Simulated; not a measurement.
## Charge state 0 of V_C-V_C in C (Fd-3m)

Aim: the structure, spin and electronic states of V_C-V_C in C (Fd-3m) with charge 0. The model is a cell of 128 host atoms with 2 C taken out.

Calculated with an electronic-structure code; plane-wave PAW DFT, PBEsol; relaxation and single points of a defect supercell.

## 1. The starting structure

The cell holds 126 atoms: 126 C. Cell: a = 10.052 Å, b = 10.052 Å, c = 10.052 Å, α = 60.0°, β = 60.0°, γ = 60.0°. It derives from C (space group Fd-3m). Nearest the centre at fractional (0.406, 0.531, 0.531): C54 at 1.94 Å, C53 at 1.94 Å, C84 at 1.94 Å, C83 at 1.94 Å, C77 at 1.94 Å, C60 at 1.94 Å, C76 at 2.63 Å, C55 at 2.63 Å.

Screening for the image-charge correction: ε∞ = 5.87, ε0 = 5.87, from a response run on this crystal (DFPT, PBEsol) at that run's own cell.

The cell's shortest repeat is 10.1 Å.

The total moment is held at 2 μB.

## 2. Relaxing the atoms, PBEsol

Each atom starts 0.05 Å or so off its site in a random direction: a symmetric start keeps its symmetry, and would miss off-centre moves and Jahn–Teller distortions. Forces are taken at one point at (¼, ¼, ¼). The moment is locked at 2 μB to get this spin state; other moments, where tried, are runs of their own.

The input, q0_M2.relax/input.yaml:

```yaml
crystal:
  lattice:
    - [0.0, 1.77688093, 1.77688093]
    - [1.77688093, 0.0, 1.77688093]
    - [1.77688093, 1.77688093, 0.0]
  atoms:
    - { symbol: C, position: [0.0, 0.0, 0.0] }
    - { symbol: C, position: [0.25, 0.25, 0.25] }
  supercell: [4, 4, 4]
  defects: [{ vacancy: 84 }, { vacancy: 53 }]
basis:
  ecutwfc: 420
  xc_grid: 2
hamiltonian:
  xc: pbesol
  pseudopotentials: { kind: paw, paw: { folder: soft_1 }, xc_functional: pbe }
kpoints:
  mp_grid: { grid: [1, 1, 1], shift: [0.25, 0.25, 0.25] }
magnetization:
  spin_polarized: true
  initial_magnetization: 2
  spin_locking: { lock_magnetization: hard }
scf:
  occupations: { method: fixed }
  max_iter: 60
output:
  forces: true
  charged_corrections:
    epsilon: 5.87
    static_epsilon: 5.87
    defect_position: [0.40625, 0.53125, 0.53125]
relax:
  f_tol: 0.02
  max_steps: 80
  random_displacement: { amplitude: 0.05, seed: 45 }
checkpoint:
  write: "../q0_M2.relax.run"
  compress: false
  write_wavefunctions: true
  write_every: 100000
```

Launch:

```console
dft run input.yaml --threads 4 --pin off --max-ram 15073MiB --backend cpu --events-out ev --progress --plain --runs-dir out
```

Numbers of over 12 decimals in the logs are rounded to 6 here.

Output:

```text
[... repeated set-up lines and file paths are left out, and long positions are rounded to six places ...]
Engine: dft, aarch64-unknown-linux-gnu
Pseudopotentials: kind: paw
Pseudopotential: C, paw, valence charge 4, recommended cutoff 420 eV (normal), soft_1/C.paw
Functional definition: PBEsol
  exchange = pbesol_x
  correlation = pbesol_c
Crystal: 126 atoms, lattice volume = 718.100 Å³
Basis set: ecut = 420 eV, 14163 PW (Γ), exchange–correlation on 144×144×144 points (8 copies of the dense FFT grid, shifted against one another)
Bands: 379, of which v1, the nominal top of the filled ones, is band 252 counted from 1 (251 counted from 0)
Symmetry: 1 space group operations
k-points: 1
Non-local potential: C, projectors of the file, l = 0: 2, l = 1: 2, l = 2: 1
PAW form: soft (Blöchl's): semilocal exchange-correlation on the pseudo side does not see the compensation charge
PAW frozen core: C, regenerated for the run's functional, and the local potential with it (the file was generated under x = pbe(κ = 0.804, μ = 0.219515), c = pbe(β = 0.066725))
PAW one-centre angular grid: C, 110 points (default); XC on 64 Gauss nodes
Initial density: superposition of atomic densities (chi_scale 0.1, normalization cell)
Starting moments: Σ|m| = 2 μB on 126 of 126 sites
Initial wavefunctions: pseudopotential atomic-orbital guess
Functional: x = pbesol(κ = 0.804, μ = 0.123457), c = pbesol(β = 0.046)
SCF iter   1: F=—  HF=-31097.123394 eV  |F-HF|=—  |Δ(HF+E_count)|=         —  Δρ=6.97e-2 (↑6.88e-2 ↓6.97e-2)  dr2=9.53e1  dr2_m=2.91e-1  M=2.000 μB ∫|m|=2.002 μB  β_m=0.30  ethr=3.10e-3  ⟨swp⟩=5.0  Hψ=2561  notcnv=0  defer=248
preconditioner: auto → Resta (q_TF=auto, 2.572 Å⁻¹)  ε∞=4.3  [insulator: Δε(μ)=0.600 eV  Ē_g=17.100 eV  n_scr=180 (ndim 8)  ℏωp=31.1 eV  f_vac=0.000  ε∞_Penn≈4.3]
spin=Collinear: Resta preconditioning applied to the charge; magnetization (m = ρ↑ − ρ↓) channel mixes plain (no charge-response kernel on spin).
SCF iter   2: F=—  HF=-31079.941502 eV  |F-HF|=—  |Δ(HF+E_count)|=    1.72e1  Δρ=5.05e-2 (↑4.99e-2 ↓5.05e-2)  dr2=5.07e1  dr2_m=1.58e-1  M=2.000 μB ∫|m|=2.010 μB  β_m=0.65  ethr=3.10e-3  ⟨swp⟩=3.0  Hψ=1280  notcnv=0  defer=250
SCF iter   3: F=—  HF=-31060.471049 eV  |F-HF|=—  |Δ(HF+E_count)|=    1.95e1  Δρ=6.41e-3 (↑6.41e-3 ↓3.85e-3)  dr2=7.36e-1  dr2_m=3.46e-2  M=2.000 μB ∫|m|=2.135 μB  β_m=0.68  ethr=3.10e-3  ⟨swp⟩=3.0  Hψ=1028  notcnv=0  defer=250
SCF iter   4: F=—  HF=-31060.554715 eV  |F-HF|=—  |Δ(HF+E_count)|=   8.37e-2  Δρ=5.06e-3 (↑5.06e-3 ↓2.21e-3)  dr2=5.11e-1  dr2_m=2.65e-2  M=2.000 μB ∫|m|=2.146 μB  β_m=0.63  ethr=1.46e-4  ⟨swp⟩=4.0  Hψ=1199  notcnv=0  defer=250
SCF iter   5: F=—  HF=-31060.549445 eV  |F-HF|=—  |Δ(HF+E_count)|=   5.27e-3  Δρ=9.32e-4 (↑9.32e-4 ↓8.52e-4)  dr2=1.20e-2  dr2_m=2.76e-4  M=2.000 μB ∫|m|=2.152 μB  β_m=0.72  ethr=1.01e-4  ⟨swp⟩=3.0  Hψ=551  notcnv=0  defer=250
SCF iter   6: F=—  HF=-31060.558457 eV  |F-HF|=—  |Δ(HF+E_count)|=   9.01e-3  Δρ=3.05e-4 (↑3.05e-4 ↓2.01e-4)  dr2=2.02e-3  dr2_m=5.64e-5  M=2.000 μB ∫|m|=2.159 μB  β_m=0.65  ethr=2.39e-6  ⟨swp⟩=2.0  Hψ=891  notcnv=0  defer=250
SCF iter   7: F=—  HF=-31060.557815 eV  |F-HF|=—  |Δ(HF+E_count)|=   6.42e-4  Δρ=1.04e-4 (↑1.04e-4 ↓9.08e-5)  dr2=1.72e-4  dr2_m=1.04e-5  M=2.000 μB ∫|m|=2.160 μB  β_m=0.69  ethr=4.01e-7  ⟨swp⟩=3.0  Hψ=1276  notcnv=0  defer=246
SCF iter   8: F=—  HF=-31060.557885 eV  |F-HF|=—  |Δ(HF+E_count)|=   7.02e-5  Δρ=3.61e-5 (↑3.61e-5 ↓3.29e-5)  dr2=1.07e-5  dr2_m=3.70e-6  M=2.000 μB ∫|m|=2.161 μB  β_m=0.73  ethr=3.42e-8  ⟨swp⟩=3.0  Hψ=1134  notcnv=0  defer=246
SCF iter   9: F=—  HF=-31060.557896 eV  |F-HF|=—  |Δ(HF+E_count)|=   1.12e-5  Δρ=2.10e-5 (↑2.10e-5 ↓1.11e-5)  dr2=1.58e-6  dr2_m=1.57e-6  M=2.000 μB ∫|m|=2.161 μB  β_m=0.87  ethr=1.98e-9  ⟨swp⟩=3.5  Hψ=1692  notcnv=0
SCF iter  10: F=—  HF=-31060.557898 eV  |F-HF|=—  |Δ(HF+E_count)|=   2.11e-6  Δρ=1.07e-5 (↑4.28e-6 ↓1.07e-5)  dr2=1.35e-6  dr2_m=2.70e-7  M=2.000 μB ∫|m|=2.162 μB  β_m=0.88  ethr=3.14e-10  ⟨swp⟩=3.0  Hψ=1419  notcnv=0
SCF iter  11: F=—  HF=-31060.557899 eV  |F-HF|=—  |Δ(HF+E_count)|=   5.91e-7  Δρ=9.38e-6 (↑9.38e-6 ↓1.71e-6)  dr2=8.93e-7  dr2_m=1.68e-7  M=2.000 μB ∫|m|=2.162 μB  β_m=0.81  ethr=2.68e-10  ⟨swp⟩=3.5  Hψ=1312  notcnv=0
SCF iter  12: F=-31060.557899 eV  HF=-31060.557899 eV  |F-HF|=3.29e-8  |Δ(HF+E_count)|=   7.78e-8  Δρ=2.58e-6 (↑2.58e-6 ↓1.35e-6)  dr2=5.94e-8  dr2_m=1.76e-8  M=2.000 μB ∫|m|=2.162 μB  ethr=1.77e-10  ⟨swp⟩=3.0  Hψ=1280  notcnv=0
SCF 1 converged in 12 iterations: F = -31060.557899 eV  dr2 = 5.94e-8
  greatest PAW one-centre occupation: 0.668 electrons in one spin orbital (limit 2), on the C atom at site 53 (counted from 0), in its partial waves of l = 0
relax step   1: F+E_penalty+E_count = -31060.55789869 eV  Δ(F+E_penalty+E_count) = +0.000e0 eV  max|allowed force component| = 3.654e0 eV/Å  Δτ_max = 0.0000 Å  (12 SCF iters, dr2 threshold 1.00e-5 eV, accepted)
[... the SCF cycles and remarks between the steps are left out from here to the last step ...]
relax step   2: F+E_penalty+E_count = -31066.18903315 eV  Δ(F+E_penalty+E_count) = -5.631e0 eV  max|allowed force component| = 2.165e0 eV/Å  Δτ_max = 0.0787 Å  (8 SCF iters, dr2 threshold 1.00e-4 eV, accepted)
relax step   3: F+E_penalty+E_count = -31067.43125912 eV  Δ(F+E_penalty+E_count) = -1.242e0 eV  max|allowed force component| = 1.672e-1 eV/Å  Δτ_max = 0.0483 Å  (9 SCF iters, dr2 threshold 1.00e-4 eV, accepted)
relax step   4: F+E_penalty+E_count = -31067.43913142 eV  Δ(F+E_penalty+E_count) = -7.872e-3 eV  max|allowed force component| = 6.248e-2 eV/Å  Δτ_max = 0.0103 Å  (9 SCF iters, dr2 threshold 1.75e-6 eV, accepted)
SCF iter   1: F=—  HF=-31067.440704 eV  |F-HF|=—  |Δ(HF+E_count)|=         —  Δρ=1.19e-4 (↑1.19e-4 ↓1.14e-4)  dr2=2.46e-4  dr2_m=6.39e-6  M=2.000 μB ∫|m|=2.178 μB  β_m=0.30  ethr=4.31e-7  ⟨swp⟩=4.0  Hψ=1428  notcnv=0  defer=250
SCF iter   2: F=—  HF=-31067.440655 eV  |F-HF|=—  |Δ(HF+E_count)|=   4.88e-5  Δρ=8.08e-5 (↑8.08e-5 ↓7.91e-5)  dr2=1.01e-4  dr2_m=3.54e-6  M=2.000 μB ∫|m|=2.178 μB  β_m=0.58  ethr=4.89e-8  ⟨swp⟩=1.5  Hψ=775  notcnv=0  defer=244
SCF iter   3: F=—  HF=-31067.440629 eV  |F-HF|=—  |Δ(HF+E_count)|=   2.62e-5  Δρ=2.55e-5 (↑2.55e-5 ↓1.34e-5)  dr2=9.00e-6  dr2_m=9.43e-7  M=2.000 μB ∫|m|=2.179 μB  β_m=0.56  ethr=2.01e-8  ⟨swp⟩=2.0  Hψ=914  notcnv=0  defer=242
SCF iter   4: F=—  HF=-31067.439920 eV  |F-HF|=—  |Δ(HF+E_count)|=   7.09e-4  Δρ=8.31e-6 (↑6.31e-6 ↓8.31e-6)  dr2=7.37e-7  dr2_m=2.15e-7  M=2.000 μB ∫|m|=2.179 μB  β_m=0.59  ethr=1.78e-9  ⟨swp⟩=2.5  Hψ=1018  notcnv=0  defer=242
SCF iter   5: F=—  HF=-31067.439921 eV  |F-HF|=—  |Δ(HF+E_count)|=   2.15e-7  Δρ=5.74e-6 (↑5.74e-6 ↓4.20e-6)  dr2=9.78e-8  dr2_m=1.45e-7  M=2.000 μB ∫|m|=2.179 μB  β_m=0.79  ethr=1.98e-11  ⟨swp⟩=2.0  Hψ=2221  notcnv=0
SCF iter   6: F=—  HF=-31067.439921 eV  |F-HF|=—  |Δ(HF+E_count)|=   2.65e-7  Δρ=5.79e-6 (↑5.79e-6 ↓1.72e-6)  dr2=3.85e-7  dr2_m=7.69e-8  M=2.000 μB ∫|m|=2.179 μB  β_m=0.73  ethr=1.94e-11  ⟨swp⟩=4.0  Hψ=1808  notcnv=0
iter 7 did not close the SCF: its close was put off for a magnetic moment that had not settled (scf_convergence_deferred on its scf_iter line)
SCF iter   7: F=-31067.439921 eV  HF=-31067.439921 eV  |F-HF|=1.75e-8  |Δ(HF+E_count)|=   4.51e-8  Δρ=1.84e-6 (↑1.84e-6 ↓1.36e-6)  dr2=3.46e-8  dr2_m=1.28e-8  M=2.000 μB ∫|m|=2.179 μB  β_m=0.75  ethr=1.94e-11  ⟨swp⟩=2.0  Hψ=1989  notcnv=0
iter 8 did not close the SCF: its close was put off for a magnetic moment that had not settled (scf_convergence_deferred on its scf_iter line)
SCF iter   8: F=-31067.439921 eV  HF=-31067.439921 eV  |F-HF|=1.35e-10  |Δ(HF+E_count)|=   2.24e-8  Δρ=6.54e-7 (↑6.54e-7 ↓4.70e-7)  dr2=2.52e-9  dr2_m=1.65e-9  M=2.000 μB ∫|m|=2.179 μB  β_m=0.84  ethr=6.86e-12  ⟨swp⟩=1.0  Hψ=1769  notcnv=0
SCF iter   9: F=-31067.439921 eV  HF=-31067.439921 eV  |F-HF|=4.00e-10  |Δ(HF+E_count)|=   3.35e-9  Δρ=2.09e-7 (↑2.09e-7 ↓1.16e-7)  dr2=6.15e-10  dr2_m=9.07e-11  M=2.000 μB ∫|m|=2.179 μB  ethr=1.00e-12  ⟨swp⟩=1.0  Hψ=1792  notcnv=0
SCF 5 converged in 9 iterations: F = -31067.439921 eV  dr2 = 6.15e-10
relax step   5: F+E_penalty+E_count = -31067.43992098 eV  Δ(F+E_penalty+E_count) = -7.896e-4 eV  max|allowed force component| = 9.927e-3 eV/Å  Δτ_max = 0.0020 Å  (9 SCF iters, accepted)
NSCF: frozen V_eff on 1 k-points
the band table was solved once a step of the walk had ended and its energy, with any forces and stress, was formed, with the checks that follow a solve (3738 applications of the Hamiltonian). They found nothing against the state; [...]
SCF converged after 9 iterations
Stability checked in part: among states of this total moment the steps that led to this state did not find it unstable. No probe was made; neither looks for a lower state of another moment (fixed_total_moment; see scf.lower_state_search)
Magnetization: 2.0000 μB (253.0000 up, 251.0000 down)
Absolute magnetization: 2.1827 μB (∫|ρ↑−ρ↓|, with the PAW one-centre terms)
Spin contamination: 0.0132 ħ² per cell (⟨S²⟩ above its minimum at these occupations)
Per-site moments (μB) at R_I (Å): [(0.000324762, 0.634575), (0.000441725, 0.634515), (0.000612186, 0.634458), [... 123 left out ...]
Free energy (F): -31067.439921 eV
Harris-Foulkes:  -31067.439921 eV  (|F-HF|=4.00e-10)
Internal energy: -31067.439921 eV  (E = F + TS)
E sigma→0 (E₀):  -31067.439921 eV
Fermi energy:    14.213633 (↑ 14.213633, ↓ 12.917138) eV
--- Per-component energies (eV) ---
  E_band       = 2111.133274
  E_kinetic    = 11327.591709
  E_local      = -7491.563311  (includes V_loc(G=0)·N_el)
  E_nonlocal   = 2896.925639
  E_hartree    = 1880.143778
  E_xc         = -5971.779794
  E_vxc        = -7397.809699  (∫ρ·V_xc dr)
  E_paw        = -12106.044835  (= ΣΔE_a)
  E_vpaw       = -984.301184  (= ΣTr[D̂ρ^β])
  E_aug_tail   = 0.002556  (compensation charges beyond the density's cutoff)
  E_ewald      = -21605.374324
  E_core_change = 2.658661  (= ΣΔE_core)
  E_smearing   = -0.000000  (= −TS)
  E_closure    = 0.000000  (closes the sum)
  Σ components = -31067.439921   (vs F -31067.439921, Δ=0.00e0)
--- Forces (eV/Å), atoms counted from 1 ---
  atom   1  C     -0.00100953    -0.00161480     0.00203659
  atom   2  C      0.00087113     0.00093072    -0.00214905
  [... 50 atoms left out ...]
  atom  53  C     -0.00064063     0.00305525    -0.00651476
  atom  54  C     -0.00693234    -0.00706014     0.00548980
  [... 5 atoms left out ...]
  atom  60  C      0.00845460     0.00049692     0.00721842
  [... 16 atoms left out ...]
  atom  77  C      0.00803639     0.00445124    -0.00355768
  atom  78  C     -0.00142569    -0.00577323     0.00254028
  [... 4 atoms left out ...]
  atom  83  C     -0.00027362    -0.00655075     0.00178734
  atom  84  C     -0.00649878     0.00041713    -0.00992650
  atom  85  C      0.00447667    -0.00319838     0.00386499
  [... 3 atoms left out ...]
  atom  89  C     -0.00368119    -0.00449299     0.00066692
  [... 1 atom left out ...]
  atom  91  C      0.00169846    -0.00219006     0.00154107
  [... 35 atoms left out ...]
  max |Σ_I F_I| component: 1.00e-5 eV/Å
--- Band table (eV) ---
  k-point 0 ↑: bands = ["-8.3141", "-7.4553", "-6.9179", "-6.8871", [... 371 left out ...] "24.0351", "24.0663", "24.0739", "24.1464"]
  k-point 0 ↓: bands = ["-8.3011", "-7.4422", "-6.9030", "-6.8763", [... 371 left out ...] "24.0566", "24.0880", "24.0944", "24.1695"]
--- Relaxed structure (5 steps of the walk, 5 accepted, 0 SCFs on fresh bases) ---
  F+E_penalty+E_count = -31067.43992098 eV   max|allowed force component| = 9.927e-3 eV/Å
  atoms:
    - { symbol: C, position: [-0.000335, 0.000726, -0.000382] }
    - { symbol: C, position: [0.062250, 0.063290, 0.062165] }
    [... 50 atoms left out ...]
    - { symbol: C, position: [0.245204, 0.497896, 0.496698] }
    - { symbol: C, position: [0.244708, 0.497680, 0.760444] }
    [... 5 atoms left out ...]
    - { symbol: C, position: [0.244749, 0.761364, 0.496604] }
    [... 16 atoms left out ...]
    - { symbol: C, position: [0.567158, 0.302575, 0.565152] }
    - { symbol: C, position: [0.499522, 0.253566, 0.747360] }
    [... 4 atoms left out ...]
    - { symbol: C, position: [0.567146, 0.566254, 0.301552] }
    - { symbol: C, position: [0.566719, 0.566248, 0.565078] }
    - { symbol: C, position: [0.499387, 0.500446, 0.747322] }
    [... 3 atoms left out ...]
    - { symbol: C, position: [0.499522, 0.748450, 0.252492] }
    [... 1 atom left out ...]
    - { symbol: C, position: [0.499388, 0.748450, 0.499341] }
    [... 35 atoms left out ...]
```

It took 3.2 min on 4 threads of Arm Neoverse V2, shared host; peak memory 3.2 GiB; 12 min of CPU time.

The steps of the relaxation:

| step | energy less that of the first step (eV) | largest force component (eV/Å) |
| --- | --- | --- |
| 1 | 0.0000 | 3.6536 |
| 2 | -5.6311 | 2.1652 |
| 3 | -6.8734 | 0.1672 |
| 4 | -6.8812 | 0.0625 |
| 5 | -6.8820 | 0.0099 |

The atoms that moved most (Å, from the sites as typed, ahead of the random displacement, the mean shift of all atoms taken out):

| atom | dx | dy | dz | length |
| --- | --- | --- | --- | --- |
| C54 | 0.055 | 0.041 | -0.057 | 0.089 |
| C77 | -0.055 | 0.057 | -0.041 | 0.089 |
| C60 | 0.054 | -0.057 | 0.040 | 0.088 |
| C83 | -0.054 | -0.040 | 0.056 | 0.088 |
| C84 | 0.042 | 0.053 | 0.053 | 0.086 |
| C53 | -0.041 | -0.053 | -0.052 | 0.085 |
| C46 | 0.019 | 0.004 | 0.019 | 0.027 |
| C85 | -0.019 | -0.019 | -0.004 | 0.027 |

The largest force component ends at 0.0099 eV/Å, within the tolerance of 0.02 eV/Å. The energy fell by 6.88 eV, counted from the randomly displaced start.

The atoms nearest to the centre after the run:

| atom | distance (Å) |
| --- | --- |
| C77 | 2.016 |
| C53 | 2.019 |
| C84 | 2.019 |
| C54 | 2.022 |
| C83 | 2.023 |
| C60 | 2.028 |
| C78 | 2.597 |
| C46 | 2.598 |
| C48 | 2.599 |
| C76 | 2.600 |
| C85 | 2.600 |
| C52 | 2.604 |
| C55 | 2.604 |
| C82 | 2.605 |
| C91 | 2.606 |
| C89 | 2.607 |

(Continued in part 2 of 2.)

[Logs are printed without paths, hosts, clocks, repeated set-up lines and the standing remarks that a program may print on its own settings, such as how far it seeks lower states.]

[Hosts, paths, dates, database ids (printed as entryN), source tags and the programs' standing remarks are cut or masked in the printed files.]

[A defect's name tells the site on which it was built; relaxed atoms can leave that site.]

[For some hosts the program warned that the k-mesh of the response run may be too coarse for force constants and the static dielectric constant; such warnings are not shown here.]
